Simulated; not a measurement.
# Mg (P6_3/mmc, 2 atoms in the cell) under uniaxial strain along c

Wanted: the shifts of the zone-centre modes of Mg (P6_3/mmc, 2 atoms in the cell) with strain.

Method: DFT LDA, scalar-relativistic, plane waves, PAW; PAW set soft_1.

Most raw output is cut from this account.

### Step 1. Set-up

It takes space group P6_3/mmc (No. 194, hexagonal). Conventional cell: a = 3.209 Å, b = 3.209 Å, c = 5.210 Å, α = 90.00°, β = 90.00°, γ = 120.00°. Nearest to Mg lie 12 Mg at 3.20 to 3.21 Å.

### Step 2. Relaxation

Harmonic phonons are second derivatives at a point where the forces vanish, and they are wanted at zero stress, so atoms and cell are relaxed first.

Contents of input.yaml:

```yaml
crystal:
  lattice:
    - [3.2093, 0.0, 0.0]
    - [-1.60465, 2.7793353284, 0.0]
    - [0.0, 0.0, 5.2103]
  atoms:
    - { symbol: Mg, position: [0.33333333, 0.66666667, 0.25] }
    - { symbol: Mg, position: [0.66666667, 0.33333333, 0.75] }
kpoints:
  mp_grid: { grid: [15, 15, 8] }
hamiltonian:
  xc: lda
  pseudopotentials: { kind: paw, paw: { folder: soft_1 }, xc_functional: pbe }
scf:
  occupations: { method: gaussian, width: 0.1 }
output:
  forces: true
  stress: true
  eigenvalues: true
relax:
  adjacent_minimum: "off"
  f_tol: 0.005
  max_steps: 80
  cell: { stress_tol: 0.05 }
```

The run is started by

```console
dft run input.yaml --threads 4 --pin off --max-ram 10240MiB --backend cpu --events-out ev --progress --plain --runs-dir out
```

Run time: 11 s. Hardware: 4 threads of Intel Xeon at 2.50GHz (Skylake/Cascade Lake), shared host; peak memory 0.4 GiB.

Step by step:

| step | energy less that of the first step (eV) | largest force component (eV/Å) | pressure (GPa) | volume (Å³) |
| --- | --- | --- | --- | --- |
| 1 | 0.0000 | 0.0000 | -2.50 | 46.47 |
| 2 | -0.0267 | 0.0000 | -0.61 | 43.89 |
| 3 | -0.0283 | 0.0000 | 0.09 | 43.10 |
| 4 | -0.0283 | 0.0000 | 0.00 | 43.20 |
| 5* | -0.0282 | 0.0000 | 0.00 | 43.20 |

Relaxation steps marked * repeat the geometry before them on a plane-wave basis chosen anew for their cell, so energy and pressure can jump there.

The run keeps the 24 symmetry operations that it works with, so distortions that break them were not tested.

| conventional cell, symmetrised | before | after | change |
| --- | --- | --- | --- |
| a (Å) | 3.209 | 3.147 | -2.0 % |
| b (Å) | 3.209 | 3.147 | -2.0 % |
| c (Å) | 5.210 | 5.039 | -3.3 % |
| volume (Å³/atom) | 23.24 | 21.60 | -7.0 % |

Final coordinates:

```xyz
2
Lattice="3.1466 0.0000 0.0000 -1.5733 2.7250 0.0000 0.0000 0.0000 5.0387" Properties=species:S:1:pos:R:3 pbc="T T T"
Mg    0.0000    1.8167    1.2597
Mg    1.5733    0.9083    3.7790
```

This step gave:

| Item | Value |
| --- | --- |
| pressure | 2.44e-4 GPa |
| volume per atom | 21.60 Å³ |
| gap on the k-mesh | 0 eV |

In this step the volume went from 23.24 to 21.60 Å³/atom.

### Step 3. Tight relaxation

Phonons need small forces and stress, so the relaxation is finished with tight tolerances on 15×15×8 k points.

input.yaml, the sections that differ from step 2:

```yaml
crystal:
  lattice:
    - [3.1465729442, 0.0, 0.0]
    - [-1.5732864721, 2.7250121045, 0.0]
    - [0.0, 0.0, 5.0386890197]
  atoms:
    - { symbol: Mg, position: [0.3333333333, 0.6666666667, 0.25] }
    - { symbol: Mg, position: [0.6666666667, 0.3333333333, 0.75] }
scf:
  occupations: { method: methfessel_paxton, width: 0.2 }
output:
  forces: true
  stress: true
  eigenvalues: true
  write_density: true
  write_potential: true
  elf: true
  volumetric_format: npy
relax:
  adjacent_minimum: "off"
  f_tol: 0.001
  max_steps: 60
  cell: { stress_tol: 0.01 }
# kpoints, hamiltonian: as in step 2
```

Wall time 8.4 s (4 threads); peak memory 0.4 GiB; 28 s of CPU time.

Relaxation path:

| step | energy less that of the first step (eV) | largest force component (eV/Å) | pressure (GPa) | volume (Å³) |
| --- | --- | --- | --- | --- |
| 1 | 0.0000 | 0.0000 | -0.01 | 43.20 |
| 2 | 0.0000 | 0.0000 | 0.00 | 43.20 |
| 3 | 0.0000 | 0.0000 | 0.00 | 43.20 |
| 4* | 0.0000 | 0.0000 | 0.00 | 43.20 |

Relaxation steps marked * repeat the geometry before them on a plane-wave basis chosen anew for their cell, so energy and pressure can jump there.

Forces are held to the 24 operations that the run works with; a distortion that breaks them can't arise in this run.

| conventional cell, symmetrised | before | after | change |
| --- | --- | --- | --- |
| a (Å) | 3.147 | 3.149 | +0.1 % |
| b (Å) | 3.147 | 3.149 | +0.1 % |
| c (Å) | 5.039 | 5.032 | -0.1 % |
| volume (Å³/atom) | 21.60 | 21.60 | -0.0 % |

The relaxed structure:

```cif
data_structure
_symmetry_space_group_name_H-M 'P 1'
_symmetry_Int_Tables_number 1
_cell_length_a 3.1487
_cell_length_b 3.1487
_cell_length_c 5.0316
_cell_angle_alpha 90.000
_cell_angle_beta 90.000
_cell_angle_gamma 120.000
_cell_volume 43.20
loop_
_atom_site_label
_atom_site_type_symbol
_atom_site_fract_x
_atom_site_fract_y
_atom_site_fract_z
_atom_site_occupancy
Mg1 Mg 0.33333 0.66667 0.25000 1
Mg2 Mg 0.66667 0.33333 0.75000 1
```

This step gave:

| Item | Value |
| --- | --- |
| pressure | -0.001299 GPa |

Electrostatic potential energy in the ac plane at fractional y = 0.333, with atoms of Mg within 0.2 Å of it. With pseudopotentials it is smooth inside the atoms' cores, unlike the true potential.

Values in eV, 22 rows by 16 columns, each cell a mean:
```
  7   7   8   8   7   7   6   5   3   2   1   1   2   3   4   6
  6   7   7   8   7   6   4   2  -1  -5  -9 -10  -7  -2   1   4
  4   6   7   7   6   5   2  -2 -11 -25 -35 -37 -29 -16  -4   1
  3   5   6   7   6   4   0  -9 -29 -53 -63 -64 -59 -37 -14  -2
  2   5   6   6   5   3  -2 -16 -44 -68 -70 -70 -70 -54 -24  -5
  2   5   6   6   5   3  -2 -17 -46 -69 -70 -70 -70 -56 -25  -5
  3   5   6   7   6   4   0 -10 -32 -57 -65 -66 -64 -40 -16  -2
  4   6   7   7   6   5   2  -3 -14 -29 -40 -42 -33 -18  -5   1
  5   7   7   7   7   6   4   2  -2  -7 -12 -13  -9  -3   1   3
  6   7   8   8   7   7   6   4   3   2   0   0   1   3   4   5
  7   7   7   7   7   7   7   6   5   5   5   4   5   5   6   6
  7   6   6   6   6   6   7   7   7   7   7   7   7   7   7   7
  6   5   4   4   5   5   6   7   7   7   8   8   8   7   7   6
  4   3   2   2   3   4   5   6   7   7   8   8   8   7   6   5
  3   1   0   0   0   2   4   5   6   7   8   8   8   7   6   4
  2   0  -2  -3  -2   1   3   5   6   7   8   8   7   7   5   4
  2   0  -2  -3  -2   1   3   5   6   7   8   8   7   7   5   4
  3   1   0  -1   0   2   4   5   6   7   8   8   7   7   6   4
  4   3   2   2   2   3   5   6   7   7   8   8   8   7   6   5
  5   5   4   4   4   5   6   7   7   7   8   8   8   7   7   6
  6   6   6   6   6   6   7   7   7   7   7   7   7   7   7   7
  7   7   7   7   7   7   7   6   6   5   5   5   5   6   6   7
```
Columns run along a (3.1 Å; values clipped at the 3rd and 97th percentile), rows up along c (5.0 Å). Atoms in or near the plane, at fractional coordinates: Mg at (0.67, 0.75).

ELF in the ac plane at fractional y = 0.333, with atoms of Mg within 0.2 Å of it. It is the smooth field of the valence electrons, not physical close to the nuclei.

Values, 22 rows by 16 columns, each cell a mean:
```
0.51 0.53 0.53 0.53 0.53 0.52 0.47 0.37 0.25 0.16 0.13 0.12 0.15 0.21 0.33 0.44
0.42 0.51 0.54 0.54 0.53 0.46 0.32 0.16 0.08 0.08 0.10 0.11 0.09 0.07 0.12 0.26
0.29 0.47 0.55 0.55 0.51 0.36 0.16 0.07 0.12 0.22 0.28 0.29 0.25 0.15 0.07 0.11
0.18 0.42 0.54 0.55 0.48 0.26 0.08 0.10 0.26 0.34 0.30 0.29 0.33 0.31 0.14 0.06
0.13 0.37 0.54 0.55 0.45 0.20 0.06 0.16 0.34 0.29 0.16 0.14 0.24 0.36 0.22 0.06
0.12 0.37 0.54 0.55 0.44 0.19 0.06 0.17 0.35 0.28 0.14 0.12 0.23 0.36 0.23 0.06
0.17 0.41 0.54 0.55 0.47 0.25 0.07 0.11 0.28 0.34 0.28 0.27 0.33 0.33 0.15 0.06
0.27 0.47 0.55 0.55 0.51 0.35 0.14 0.07 0.13 0.25 0.31 0.31 0.28 0.17 0.07 0.10
0.41 0.51 0.54 0.55 0.53 0.45 0.29 0.14 0.08 0.09 0.12 0.13 0.10 0.07 0.10 0.23
0.50 0.53 0.53 0.53 0.53 0.51 0.45 0.34 0.22 0.14 0.11 0.11 0.13 0.19 0.30 0.42
0.53 0.52 0.51 0.51 0.52 0.53 0.53 0.51 0.47 0.41 0.37 0.36 0.39 0.45 0.50 0.53
0.51 0.46 0.43 0.42 0.45 0.49 0.53 0.57 0.59 0.59 0.59 0.59 0.59 0.59 0.58 0.55
0.42 0.34 0.28 0.28 0.31 0.39 0.48 0.56 0.61 0.63 0.64 0.64 0.64 0.62 0.58 0.51
0.29 0.19 0.14 0.14 0.17 0.25 0.38 0.51 0.60 0.64 0.66 0.66 0.65 0.62 0.56 0.44
0.18 0.10 0.08 0.08 0.10 0.16 0.28 0.45 0.58 0.65 0.67 0.67 0.66 0.62 0.52 0.34
0.12 0.07 0.06 0.07 0.08 0.12 0.23 0.41 0.57 0.65 0.68 0.68 0.67 0.61 0.49 0.27
0.12 0.07 0.06 0.07 0.08 0.11 0.22 0.40 0.56 0.65 0.68 0.68 0.67 0.61 0.48 0.27
0.16 0.09 0.07 0.08 0.09 0.15 0.27 0.44 0.58 0.65 0.67 0.67 0.66 0.62 0.51 0.33
0.27 0.17 0.13 0.13 0.16 0.24 0.36 0.50 0.60 0.64 0.66 0.66 0.65 0.62 0.55 0.42
0.41 0.31 0.26 0.25 0.29 0.37 0.46 0.55 0.61 0.63 0.64 0.64 0.64 0.62 0.58 0.51
0.50 0.45 0.41 0.40 0.43 0.48 0.53 0.57 0.59 0.60 0.60 0.60 0.60 0.59 0.58 0.55
0.53 0.51 0.50 0.49 0.50 0.52 0.54 0.54 0.51 0.47 0.44 0.43 0.46 0.50 0.53 0.54
```
Columns run along a (3.1 Å), rows up along c (5.0 Å). Atoms in or near the plane, at fractional coordinates: Mg at (0.67, 0.75).

Valence density in the ac plane at fractional y = 0.333, with atoms of Mg within 0.2 Å of it. It is the smooth field of the valence electrons, not physical close to the nuclei.

Values in e/Å³, 22 rows by 16 columns, each cell a mean:
```
 0  0  0  0  0  0  0  0  0  0  0  0  0  0  0  0
 0  0  0  0  0  0  0  0  0  0  0  0  0  0  0  0
 0  0  0  0  0  0  0  0  0  1  2  2  1  0  0  0
 0  0  0  0  0  0  0  0  1  5 10 11  7  2  0  0
 0  0  0  0  0  0  0  0  3 12 22 24 15  5  1  0
 0  0  0  0  0  0  0  0  3 13 23 25 16  5  1  0
 0  0  0  0  0  0  0  0  1  6 12 13  8  2  0  0
 0  0  0  0  0  0  0  0  0  1  3  3  2  1  0  0
 0  0  0  0  0  0  0  0  0  0  0  0  0  0  0  0
 0  0  0  0  0  0  0  0  0  0  0  0  0  0  0  0
 0  0  0  0  0  0  0  0  0  0  0  0  0  0  0  0
 0  0  0  0  0  0  0  0  0  0  0  0  0  0  0  0
 0  0  0  0  0  0  0  0  0  0  0  0  0  0  0  0
 0  0  0  0  0  0  0  0  0  0  0  0  0  0  0  0
 0  0  0  0  0  0  0  0  0  0  0  0  0  0  0  0
 0  0  0  0  0  0  0  0  0  0  0  0  0  0  0  0
 0  0  0  0  0  0  0  0  0  0  0  0  0  0  0  0
 0  0  0  0  0  0  0  0  0  0  0  0  0  0  0  0
 0  0  0  0  0  0  0  0  0  0  0  0  0  0  0  0
 0  0  0  0  0  0  0  0  0  0  0  0  0  0  0  0
 0  0  0  0  0  0  0  0  0  0  0  0  0  0  0  0
 0  0  0  0  0  0  0  0  0  0  0  0  0  0  0  0
```
Columns run along a (3.1 Å), rows up along c (5.0 Å). Atoms in or near the plane, at fractional coordinates: Mg at (0.67, 0.75).

The forces vanish by symmetry and the pressure is -0.001 GPa, within the tolerances set. The cell now holds 21.60 Å³/atom.

### Step 4. Modes at rest

The force constants come from the linear response of the density to a displacement.

The modes at rest are the reference of the series.

input.yaml, the sections that differ from step 3:

```yaml
crystal:
  lattice:
    - [3.1486847694, 0.0, 0.0]
    - [-1.5743423847, 2.7268409988, 0.0]
    - [0.0, 0.0, 5.0315838005]
  atoms:
    - { symbol: Mg, position: [0.3333333333, 0.6666666667, 0.25] }
    - { symbol: Mg, position: [0.6666666667, 0.3333333333, 0.75] }
output:
  eigenvalues: true
phonons:
  method: dfpt
# kpoints, hamiltonian, scf: as in step 3
# relax: removed
```

It took 22 s on 4 threads; peak memory 0.71 GiB.

Numbers from this step:

| Item | Value |
| --- | --- |
| sum-rule residual before enforcement | 2.66e-6 eV/Å² |
| point group | 6/mmm |
| highest optical mode at the zone centre (no LO-TO term) | 260.9 cm⁻¹ |
| lowest optical zone-centre mode | 133.1 cm⁻¹ |

Patterns of degenerate modes are one choice out of their space. Modes at Γ:

| mode | frequency (cm⁻¹) | symmetry |
| --- | --- | --- |
| 1 | 0.0 | acoustic |
| 2 | 0.0 | acoustic |
| 3 | 0.0 | acoustic |
| 4 | 133.1 | E2g |
| 5 | 133.1 | E2g |
| 6 | 260.9 | B1g |

Displacements in mode 5 (133.1 cm⁻¹), the largest set to 1:
```
Mg1  1.00  0.00  0.00
Mg2 -1.00  0.00  0.00
```

Displacements in mode 6 (260.9 cm⁻¹), the largest set to 1:
```
Mg1  0.00  0.00 -1.00
Mg2  0.00  0.00  1.00
```

Before it was imposed, the acoustic sum rule was missed by 2.7e-6 eV/Å². Small misses are needed for a sound result but don't prove that mesh and cutoff are converged. The lowest optical mode is real, 133 cm⁻¹.

### Step 5. A member of the series: uniaxial strain of +4 % along c

The cell takes a uniaxial strain of +4 % along c. The strained length and the angles are held, while the rest of the cell and the atoms relax.

input.yaml, the sections that differ from step 4:

```yaml
crystal:
  lattice:
    - [3.1265995953, 0.0, 0.0]
    - [-1.5632997976, 2.707714677, 0.0]
    - [0.0, 0.0, 5.2328471525]
  atoms:
    - { symbol: Mg, position: [0.3333333326, 0.6666666674, 0.25] }
    - { symbol: Mg, position: [0.6666666674, 0.3333333326, 0.75] }
output:
  forces: true
  stress: true
  eigenvalues: true
relax:
  adjacent_minimum: "off"
  f_tol: 0.001
  max_steps: 60
  cell: { stress_tol: 0.01, fix: [c, angles] }
# kpoints, hamiltonian, scf: as in step 4
# phonons: removed
```

Run time: 18 s. Hardware: 4 threads; peak memory 0.49 GiB; 65 s of CPU time.

Step by step:

| step | energy less that of the first step (eV) | largest force component (eV/Å) | pressure (GPa) | volume (Å³) |
| --- | --- | --- | --- | --- |
| 1 | 0.0000 | 0.0000 | -0.89 | 44.30 |
| 2 | -0.0002 | 0.0000 | -0.74 | 44.13 |
| 3 | -0.0002 | 0.0000 | -0.69 | 44.07 |
| 4* | -0.0002 | 0.0000 | -0.69 | 44.07 |

Relaxation steps marked * repeat the geometry before them on a plane-wave basis chosen anew for their cell, so energy and pressure can jump there.

| conventional cell, symmetrised | before | after | change |
| --- | --- | --- | --- |
| a (Å) | 3.127 | 3.118 | -0.3 % |
| b (Å) | 3.127 | 3.118 | -0.3 % |
| c (Å) | 5.233 | 5.233 | -0.0 % |
| volume (Å³/atom) | 22.15 | 22.04 | -0.5 % |

Final coordinates:

```cif
data_structure
_symmetry_space_group_name_H-M 'P 1'
_symmetry_Int_Tables_number 1
_cell_length_a 3.1184
_cell_length_b 3.1184
_cell_length_c 5.2328
_cell_angle_alpha 90.000
_cell_angle_beta 90.000
_cell_angle_gamma 120.000
_cell_volume 44.07
loop_
_atom_site_label
_atom_site_type_symbol
_atom_site_fract_x
_atom_site_fract_y
_atom_site_fract_z
_atom_site_occupancy
Mg1 Mg 0.33333 0.66667 0.25000 1
Mg2 Mg 0.66667 0.33333 0.75000 1
```

This step gave:

```yaml
pressure: -0.6912 GPa
volume_per_atom: 22.04 Å³
```

The forces vanish by symmetry.

The cell shrank by 0.5 % in volume.

### Step 6. Modes of this member: uniaxial strain of +4 % along c

The zone-centre modes follow for uniaxial strain of +4 % along c.

input.yaml, the sections that differ from step 5:

```yaml
crystal:
  lattice:
    - [3.1184423488, 0.0, 0.0]
    - [-1.5592211744, 2.7006502943, 0.0]
    - [0.0, 0.0, 5.2328471525]
  atoms:
    - { symbol: Mg, position: [0.3333333324, 0.6666666676, 0.25] }
    - { symbol: Mg, position: [0.6666666676, 0.3333333324, 0.75] }
output:
  eigenvalues: true
phonons:
  method: dfpt
# kpoints, hamiltonian, scf: as in step 5
# relax: removed
```

Run time: 22 s. Hardware: 4 threads; peak memory 0.72 GiB.

This step gave:

```yaml
sum_rule_residual_before_enforcement: 3.81e-6 eV/Å²
highest_optical_mode_at_the_zone_centre_no_lo_to_term: 231.0 cm⁻¹
lowest_optical_zone_centre_mode: 118.3 cm⁻¹
```

Patterns of degenerate modes are one choice out of their space. Modes at Γ:

| mode | frequency (cm⁻¹) | symmetry |
| --- | --- | --- |
| 1 | 0.0 | acoustic |
| 2 | 0.0 | acoustic |
| 3 | 0.0 | acoustic |
| 4 | 118.3 | E2g |
| 5 | 118.3 | E2g |
| 6 | 231.0 | B1g |

The lowest optical mode is real, 118 cm⁻¹, and the highest lies at 231.0 cm⁻¹.

Between step 4 and this run (strain 4 %) the value for the highest optical mode at the zone centre (no LO-TO term) moves from 261 cm⁻¹ to 231 cm⁻¹ (-11 %).

(Continued in part 2 of 2.)

[Logs are printed without paths, hosts, clocks, repeated set-up lines and the standing remarks that a program may print on its own settings, such as how far it seeks lower states.]

[Hosts, paths, dates, database ids (printed as entryN), source tags and the programs' standing remarks are cut or masked in the printed files.]
